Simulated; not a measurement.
# The substitutional impurity S_O in SrO (Fm-3m) at charge 0

Aim: the structure, spin and electronic states of S_O in SrO (Fm-3m) with charge 0. The model is a cell of 54 host atoms with 1 O taken out and 1 S put in.

Calculated with an electronic-structure code; plane-wave PAW DFT, r2SCAN; relaxation and single points of a defect supercell.

## (1) Starting point

The cell holds 54 atoms: 27 Sr, 26 O and 1 S. Cell: a = 10.947 Å, b = 10.947 Å, c = 10.947 Å, α = 60.0°, β = 60.0°, γ = 60.0°. It derives from SrO (space group Fm-3m). Nearest the centre at fractional (0.667, 0.667, 0.333): S52 at 0.00 Å, Sr27 at 2.58 Å, Sr33 at 2.58 Å, Sr31 at 2.58 Å, Sr43 at 2.58 Å, Sr45 at 2.58 Å, Sr49 at 2.58 Å, O46 at 3.65 Å.

Coordinates:

```xyz
54
Lattice="0.0000 7.7404 7.7404 7.7404 0.0000 7.7404 7.7404 7.7404 0.0000" Properties=species:S:1:pos:R:3 pbc="T T T"
Sr    2.5801    2.5801    2.5801
O     0.0000    0.0000    0.0000
Sr    5.1603    5.1603    2.5801
O     2.5801    2.5801    0.0000
Sr    7.7404    7.7404    2.5801
O     5.1603    5.1603    0.0000
Sr    5.1603    2.5801    5.1603
O     2.5801    0.0000    2.5801
Sr    7.7404    5.1603    5.1603
O     5.1603    2.5801    2.5801
Sr   10.3205    7.7404    5.1603
O     7.7404    5.1603    2.5801
Sr    7.7404    2.5801    7.7404
O     5.1603    0.0000    5.1603
Sr   10.3205    5.1603    7.7404
O     7.7404    2.5801    5.1603
Sr   12.9007    7.7404    7.7404
O    10.3205    5.1603    5.1603
Sr    2.5801    5.1603    5.1603
O     0.0000    2.5801    2.5801
Sr    5.1603    7.7404    5.1603
O     2.5801    5.1603    2.5801
Sr    7.7404   10.3205    5.1603
O     5.1603    7.7404    2.5801
Sr    5.1603    5.1603    7.7404
O     2.5801    2.5801    5.1603
Sr    7.7404    7.7404    7.7404
O     5.1603    5.1603    5.1603
Sr   10.3205   10.3205    7.7404
O     7.7404    7.7404    5.1603
Sr    7.7404    5.1603   10.3205
O     5.1603    2.5801    7.7404
Sr   10.3205    7.7404   10.3205
O     7.7404    5.1603    7.7404
Sr   12.9007   10.3205   10.3205
O    10.3205    7.7404    7.7404
Sr    2.5801    7.7404    7.7404
O     0.0000    5.1603    5.1603
Sr    5.1603   10.3205    7.7404
O     2.5801    7.7404    5.1603
Sr    7.7404   12.9007    7.7404
O     5.1603   10.3205    5.1603
Sr    5.1603    7.7404   10.3205
O     2.5801    5.1603    7.7404
Sr    7.7404   10.3205   10.3205
O     5.1603    7.7404    7.7404
Sr   10.3205   12.9007   10.3205
O     7.7404   10.3205    7.7404
Sr    7.7404    7.7404   12.9007
O     5.1603    5.1603   10.3205
Sr   10.3205   10.3205   12.9007
S     7.7404    7.7404   10.3205
Sr   12.9007   12.9007   12.9007
O    10.3205   10.3205   10.3205
```

Screening for the image-charge correction: ε∞ = 3.86, ε0 = 21.43, computed on the host (DFPT, PBEsol, on the r2SCAN cell), and a cell off the functional's own equilibrium shifts the ionic part.

The cell's shortest repeat is 10.9 Å.

## (2) Geometry, r2SCAN

Each atom starts 0.05 Å or so off its site in a random direction: a symmetric start keeps its symmetry, and would miss off-centre moves and Jahn–Teller distortions. Forces are taken at one point at (¼, ¼, ¼).

The input, q0.relax/input.yaml:

```yaml
crystal:
  lattice:
    - [0.0, 2.58013597, 2.58013597]
    - [2.58013597, 0.0, 2.58013597]
    - [2.58013597, 2.58013597, 0.0]
  atoms:
    - { symbol: Sr, position: [0.5, 0.5, 0.5] }
    - { symbol: O, position: [0.0, 0.0, 0.0] }
  supercell: [3, 3, 3]
  defects: [{ substitution: { at: 51, symbol: S } }]
basis:
  ecutwfc: 500
  xc_grid: 2
hamiltonian:
  xc: r2scan
  pseudopotentials: { kind: paw, paw: { folder: soft_1 } }
kpoints:
  mp_grid: { grid: [1, 1, 1], shift: [0.25, 0.25, 0.25] }
scf:
  occupations: { method: fixed }
  max_iter: 100
output:
  forces: true
  charged_corrections: { epsilon: 3.86, static_epsilon: 21.43 }
relax:
  f_tol: 0.02
  max_steps: 80
  random_displacement: { amplitude: 0.05, seed: 6338 }
checkpoint:
  write: "../q0.relax.run"
  compress: false
  write_wavefunctions: true
  write_every: 100000
```

Launch:

```bash
$ dft run input.yaml --threads 4 --pin off --max-ram 15073MiB --backend cpu --events-out ev --progress --plain --runs-dir out
```

Numbers of over 12 decimals in the logs are rounded to 6 here.

Output:

```text
[... repeated set-up lines and file paths are left out, and long positions are rounded to six places ...]
Engine: dft, aarch64-unknown-linux-gnu
Pseudopotentials: kind: paw
Pseudopotential: Sr, paw, valence charge 10, recommended cutoff 500 eV (meta_gga), soft_1/Sr.paw
Pseudopotential: O, paw, valence charge 6, recommended cutoff 500 eV (meta_gga), soft_1/O.paw
Pseudopotential: S, paw, valence charge 6, recommended cutoff 500 eV (meta_gga), soft_1/S.paw
Functional definition: r2SCAN
  parameter k0 = 0.174
  parameter k1 = 0.065
  parameter a1 = 4.9479
  exchange = r2scan_x(k0 = k0, k1 = k1, a1 = a1)
  correlation = r2scan_c
Crystal: 54 atoms, lattice volume = 927.516 Å³
Basis set: ecut = 500 eV, 23505 PW (Γ), exchange–correlation on 160×160×160 points (8 copies of the dense FFT grid, shifted against one another)
Bands: 270, of which v1, the nominal top of the filled ones, is band 216 counted from 1 (215 counted from 0)
Symmetry: 1 space group operations
k-points: 1
Non-local potential: Sr, projectors of the file, l = 0: 3, l = 1: 2, l = 2: 2
Non-local potential: O, projectors of the file, l = 0: 2, l = 1: 2, l = 2: 1
Non-local potential: S, projectors of the file, l = 0: 2, l = 1: 2, l = 2: 1
PAW form: soft (Blöchl's): semilocal exchange-correlation on the pseudo side does not see the compensation charge
PAW frozen core: Sr, regenerated for the run's functional (the file was generated under x = pbe(κ = 0.804, μ = 0.219515), c = pbe(β = 0.066725))
PAW frozen core: O, regenerated for the run's functional (the file was generated under x = pbe(κ = 0.804, μ = 0.219515), c = pbe(β = 0.066725))
PAW frozen core: S, regenerated for the run's functional (the file was generated under x = pbe(κ = 0.804, μ = 0.219515), c = pbe(β = 0.066725))
PAW one-centre angular grid: Sr, 302 points (default); XC on 160 Gauss nodes
PAW one-centre angular grid: O, 302 points (default); XC on 160 Gauss nodes
PAW one-centre angular grid: S, 302 points (default); XC on 160 Gauss nodes
Initial density: superposition of atomic densities (chi_scale 0.1, normalization cell, long waves kept (reshape's long-wave potential 0.14 eV rms))
Initial wavefunctions: pseudopotential atomic-orbital guess
Functional: x = r2scan, c = r2scan; τ floored in thin density (d = 2e-4 eV/Å³)
SCF iter   1: F=—  HF=-111767.592490 eV  |F-HF|=—  |Δ(HF+E_count)|=         —  Δρ=7.66e-2  dr2=4.69e1  dr2_τ=2.00e0  ethr=3.10e-3  ⟨swp⟩=11.0  Hψ=1040  notcnv=0  defer=51
preconditioner: auto → Resta (q_TF=auto, 2.402 Å⁻¹)  ε∞=3.2  [insulator: Δε(μ)=2.405 eV  Ē_g=16.056 eV  n_scr=228 (ndim 8)  ℏωp=23.7 eV  f_vac=0.000  ε∞_Penn≈3.2]
SCF iter   2: F=—  HF=-111765.516442 eV  |F-HF|=—  |Δ(HF+E_count)|=    2.08e0  Δρ=3.08e-2  dr2=1.11e1  dr2_τ=1.48e0  ethr=3.10e-3  ⟨swp⟩=7.0  Hψ=541  notcnv=0  defer=51
SCF iter   3: F=—  HF=-111765.072722 eV  |F-HF|=—  |Δ(HF+E_count)|=   4.44e-1  Δρ=1.56e-2  dr2=2.64e0  dr2_τ=1.20e-1  ethr=2.57e-3  ⟨swp⟩=4.0  Hψ=342  notcnv=0  defer=51
SCF iter   4: F=—  HF=-111765.874661 eV  |F-HF|=—  |Δ(HF+E_count)|=   8.02e-1  Δρ=3.91e-3  dr2=1.22e-1  dr2_τ=1.27e-2  ethr=6.11e-4  ⟨swp⟩=6.0  Hψ=516  notcnv=0  defer=52
SCF iter   5: F=—  HF=-111765.904760 eV  |F-HF|=—  |Δ(HF+E_count)|=   3.01e-2  Δρ=2.34e-3  dr2=4.10e-2  dr2_τ=4.66e-3  ethr=2.81e-5  ⟨swp⟩=5.0  Hψ=417  notcnv=0  defer=54
SCF iter   6: F=—  HF=-111765.897619 eV  |F-HF|=—  |Δ(HF+E_count)|=   7.14e-3  Δρ=4.87e-4  dr2=1.26e-3  dr2_τ=2.18e-4  ethr=9.50e-6  ⟨swp⟩=2.0  Hψ=411  notcnv=0  defer=52
SCF iter   7: F=—  HF=-111765.900153 eV  |F-HF|=—  |Δ(HF+E_count)|=   2.53e-3  Δρ=9.99e-5  dr2=5.47e-5  dr2_τ=9.76e-6  ethr=2.92e-7  ⟨swp⟩=2.0  Hψ=354  notcnv=0  defer=52
SCF iter   8: F=—  HF=-111765.900204 eV  |F-HF|=—  |Δ(HF+E_count)|=   5.11e-5  Δρ=4.64e-5  dr2=1.58e-5  dr2_τ=1.90e-6  ethr=2.31e-9  ⟨swp⟩=5.0  Hψ=1004  notcnv=0
SCF iter   9: F=-111765.900201 eV  HF=-111765.900202 eV  |F-HF|=3.29e-7  |Δ(HF+E_count)|=   2.37e-6  Δρ=1.23e-5  dr2=9.81e-7  dr2_τ=1.66e-7  ethr=2.31e-9  ⟨swp⟩=5.0  Hψ=777  notcnv=0
SCF 1 converged in 9 iterations: F = -111765.900201 eV  dr2 = 9.81e-7
  greatest PAW one-centre occupation: 0.989 electrons in one spin orbital (limit 2), on the Sr atom at site 30 (counted from 0), in its partial waves of l = 0
relax step   1: F+E_penalty+E_count = -111765.90020150 eV  Δ(F+E_penalty+E_count) = +0.000e0 eV  max|allowed force component| = 3.749e0 eV/Å  Δτ_max = 0.0000 Å  (9 SCF iters, dr2 threshold 1.00e-5 eV, accepted)
[... the SCF cycles and remarks between the steps are left out from here to the last step ...]
relax step   2: F+E_penalty+E_count = -111767.73182937 eV  Δ(F+E_penalty+E_count) = -1.832e0 eV  max|allowed force component| = 5.206e-1 eV/Å  Δτ_max = 0.1950 Å  (6 SCF iters, dr2 threshold 1.00e-4 eV, accepted)
relax step   3: F+E_penalty+E_count = -111767.98499252 eV  Δ(F+E_penalty+E_count) = -2.532e-1 eV  max|allowed force component| = 5.747e-2 eV/Å  Δτ_max = 0.0713 Å  (6 SCF iters, dr2 threshold 1.69e-5 eV, accepted)
SCF iter   1: F=—  HF=-111767.984211 eV  |F-HF|=—  |Δ(HF+E_count)|=         —  Δρ=4.31e-4  dr2=1.16e-3  dr2_τ=1.87e-2  ethr=2.56e-6  ⟨swp⟩=6.0  Hψ=700  notcnv=0  defer=52
SCF iter   2: F=—  HF=-111767.985500 eV  |F-HF|=—  |Δ(HF+E_count)|=   1.29e-3  Δρ=1.89e-4  dr2=2.53e-4  dr2_τ=2.52e-5  ethr=2.68e-7  ⟨swp⟩=2.0  Hψ=502  notcnv=0  defer=52
SCF iter   3: F=—  HF=-111767.985490 eV  |F-HF|=—  |Δ(HF+E_count)|=   1.01e-5  Δρ=8.16e-5  dr2=4.88e-5  dr2_τ=7.22e-6  ethr=5.85e-8  ⟨swp⟩=2.0  Hψ=386  notcnv=0  defer=52
SCF iter   4: F=—  HF=-111767.987246 eV  |F-HF|=—  |Δ(HF+E_count)|=   1.76e-3  Δρ=2.50e-5  dr2=4.53e-6  dr2_τ=6.07e-7  ethr=1.13e-8  ⟨swp⟩=2.0  Hψ=412  notcnv=0  defer=52
SCF iter   5: F=—  HF=-111767.987249 eV  |F-HF|=—  |Δ(HF+E_count)|=   2.16e-6  Δρ=6.98e-6  dr2=3.65e-7  dr2_τ=5.87e-8  ethr=1.05e-9  ⟨swp⟩=2.0  Hψ=399  notcnv=0  defer=52
SCF iter   6: F=-111767.987249 eV  HF=-111767.987249 eV  |F-HF|=1.42e-8  |Δ(HF+E_count)|=   1.92e-7  Δρ=2.63e-6  dr2=4.47e-8  dr2_τ=5.56e-9  ethr=2.31e-11  ⟨swp⟩=5.0  Hψ=962  notcnv=0
SCF 4 converged in 6 iterations: F = -111767.987249 eV  dr2 = 4.47e-8
relax step   4: F+E_penalty+E_count = -111767.98724876 eV  Δ(F+E_penalty+E_count) = -2.256e-3 eV  max|allowed force component| = 8.362e-3 eV/Å  Δτ_max = 0.0062 Å  (6 SCF iters, accepted)
NSCF: frozen V_eff on 1 k-points
the band table was solved once a step of the walk had ended and its energy, with any forces and stress, was formed, with the checks that follow a solve (1416 applications of the Hamiltonian). They found nothing against the state; [...]
iter 1 solved again at ethr=1.03e-11 eV; its pass at ethr=3.10e-3 eV (dr2=4.45e-8 eV) is discarded
SCF iter   1: F=—  HF=-111767.987249 eV  |F-HF|=—  |Δ(HF+E_count)|=         —  Δρ=2.62e-6  dr2=4.45e-8  dr2_τ=5.55e-9  ethr=1.03e-11  ⟨swp⟩=1.0  Hψ=751  notcnv=0
SCF iter   2: F=-111767.987249 eV  HF=-111767.987249 eV  |F-HF|=2.17e-9  |Δ(HF+E_count)|=   2.14e-9  Δρ=1.14e-6  dr2=7.95e-9  dr2_τ=1.67e-9  ethr=1.03e-11  ⟨swp⟩=4.0  Hψ=759  notcnv=0
SCF 5 converged in 2 iterations: F = -111767.987249 eV  dr2 = 7.95e-9
NSCF: frozen V_eff on 1 k-points
the band table was solved once a step of the walk had ended and its energy, with any forces and stress, was formed, with the checks that follow a solve (960 applications of the Hamiltonian). They found nothing against the state; [...]
SCF converged after 2 iterations
Free energy (F): -111767.987249 eV
Harris-Foulkes:  -111767.987249 eV  (|F-HF|=2.17e-9)
Internal energy: -111767.987249 eV  (E = F + TS)
E sigma→0 (E₀):  -111767.987249 eV
Fermi energy:    7.653295 eV
--- Per-component energies (eV) ---
  E_band       = -1858.451621
  E_kinetic    = 10906.107463
  E_local      = -23739.748276  (includes V_loc(G=0)·N_el)
  E_nonlocal   = 7660.400456
  E_hartree    = 6338.616196
  E_xc         = -6447.526290
  E_vxc        = -7441.749042  (∫ρ·V_xc dr)
  E_paw        = -78114.242094  (= ΣΔE_a)
  E_vpaw       = -2344.919109  (= ΣTr[D̂ρ^β])
  E_aug_tail   = 0.007221  (compensation charges beyond the density's cutoff)
  E_vtau       = 424.214449  (kinetic-family band-sum trace: ∫τ·v_τ [+ j·A + Jᵃ·Aᵃ] dr)
  E_ewald      = -28366.718711
  E_core_change = -4.883213  (= ΣΔE_core)
  E_smearing   = -0.000000  (= −TS)
  E_closure    = 0.000000  (closes the sum)
  Σ components = -111767.987249   (vs F -111767.987249, Δ=0.00e0)
--- Forces (eV/Å), atoms counted from 1 ---
  atom   1  Sr     0.00049347     0.00054400    -0.00016299
  atom   2  O     -0.00002385    -0.00009196     0.00023944
  [... 24 atoms left out ...]
  atom  27  Sr    -0.00171416     0.00014259     0.00836869
  [... 3 atoms left out ...]
  atom  31  Sr    -0.00010770     0.00773480     0.00000673
  [... 1 atom left out ...]
  atom  33  Sr    -0.00776249     0.00062392     0.00072621
  [... 2 atoms left out ...]
  atom  36  O      0.00105507     0.00001552    -0.00117791
  [... 6 atoms left out ...]
  atom  43  Sr     0.00809676     0.00009972    -0.00052810
  [... 1 atom left out ...]
  atom  45  Sr    -0.00057323    -0.00738765     0.00055245
  [... 2 atoms left out ...]
  atom  48  O      0.00017569     0.00080842    -0.00135457
  atom  49  Sr     0.00084568     0.00005002    -0.00794304
  [... 2 atoms left out ...]
  atom  52  S     -0.00029344    -0.00003446    -0.00036224
  [... 1 atom left out ...]
  atom  54  O      0.00160805     0.00108656    -0.00061323
  max |Σ_I F_I| component: 2.16e-3 eV/Å
--- Band table (eV) ---
  k-point 0: bands = ["-25.7266", "-25.6711", "-25.6465", "-25.6464", [... 262 left out ...] "15.6491", "15.6492", "15.6645", "15.9619"]
--- Relaxed structure (4 steps of the walk, 4 accepted, 0 SCFs on fresh bases) ---
  F+E_penalty+E_count = -111767.98724876 eV   max|allowed force component| = 8.362e-3 eV/Å
  atoms:
    - { symbol: Sr, position: [0.166527, 0.167091, 0.166234] }
    - { symbol: O, position: [0.002411, 0.002974, -0.003471] }
    [... 24 atoms left out ...]
    - { symbol: Sr, position: [0.488704, 0.489340, 0.510225] }
    [... 3 atoms left out ...]
    - { symbol: Sr, position: [0.488733, 0.844961, 0.154567] }
    [... 1 atom left out ...]
    - { symbol: Sr, position: [0.488635, 0.844926, 0.510171] }
    [... 2 atoms left out ...]
    - { symbol: O, position: [0.329919, 0.667113, 0.668988] }
    [... 6 atoms left out ...]
    - { symbol: Sr, position: [0.844397, 0.489309, 0.154552] }
    [... 1 atom left out ...]
    - { symbol: Sr, position: [0.844325, 0.489240, 0.510182] }
    [... 2 atoms left out ...]
    - { symbol: O, position: [0.666536, 0.330494, 0.668983] }
    - { symbol: Sr, position: [0.844335, 0.844883, 0.154498] }
    [... 2 atoms left out ...]
    - { symbol: S, position: [0.666534, 0.667108, 0.332375] }
    [... 1 atom left out ...]
    - { symbol: O, position: [0.666510, 0.667085, 0.668964] }
```

Wall time 1.7 min (4 threads of Arm Neoverse V1, shared host); peak memory 2.2 GiB; 6.6 min of CPU time.

Relaxation path:

```csv
step,energy less that of the first step (eV),largest force component (eV/Å)
1,0.0000,3.7486
2,-1.8316,0.5206
3,-2.0848,0.0575
4,-2.0870,0.0084
```

The atoms that moved most (Å, from the sites as typed, ahead of the random displacement, the mean shift of all atoms taken out):

```csv
atom,dx,dy,dz,length
Sr33,0.173,-0.001,-0.001,0.173
Sr43,-0.172,0.000,0.001,0.172
Sr45,0.000,0.172,-0.001,0.172
Sr31,0.000,-0.172,0.000,0.172
Sr49,-0.001,-0.001,0.172,0.172
Sr27,0.001,0.000,-0.172,0.172
O24,0.040,0.000,0.000,0.040
O12,0.000,0.040,0.000,0.040
```

The largest force component ends at 0.0084 eV/Å, within the tolerance of 0.02 eV/Å. The energy fell by 2.09 eV, counted from the randomly displaced start.

Neighbours of S52 at the end:

```csv
atom,distance (Å)
Sr49,2.752
Sr45,2.752
Sr27,2.752
Sr31,2.753
Sr33,2.753
Sr43,2.753
O40,3.684
O46,3.684
O34,3.684
O50,3.684
O54,3.684
O16,3.684
O38,3.685
O48,3.685
O36,3.685
O22,3.685
```

(Continued in part 2 of 2.)

[Logs are printed without paths, hosts, clocks, repeated set-up lines and the standing remarks that a program may print on its own settings, such as how far it seeks lower states.]

[Hosts, paths, dates, database ids (printed as entryN), source tags and the programs' standing remarks are cut or masked in the printed files.]

[A defect's name tells the site on which it was built; relaxed atoms can leave that site.]

[For some hosts the program warned that the k-mesh of the response run may be too coarse for force constants and the static dielectric constant; such warnings are not shown here.]
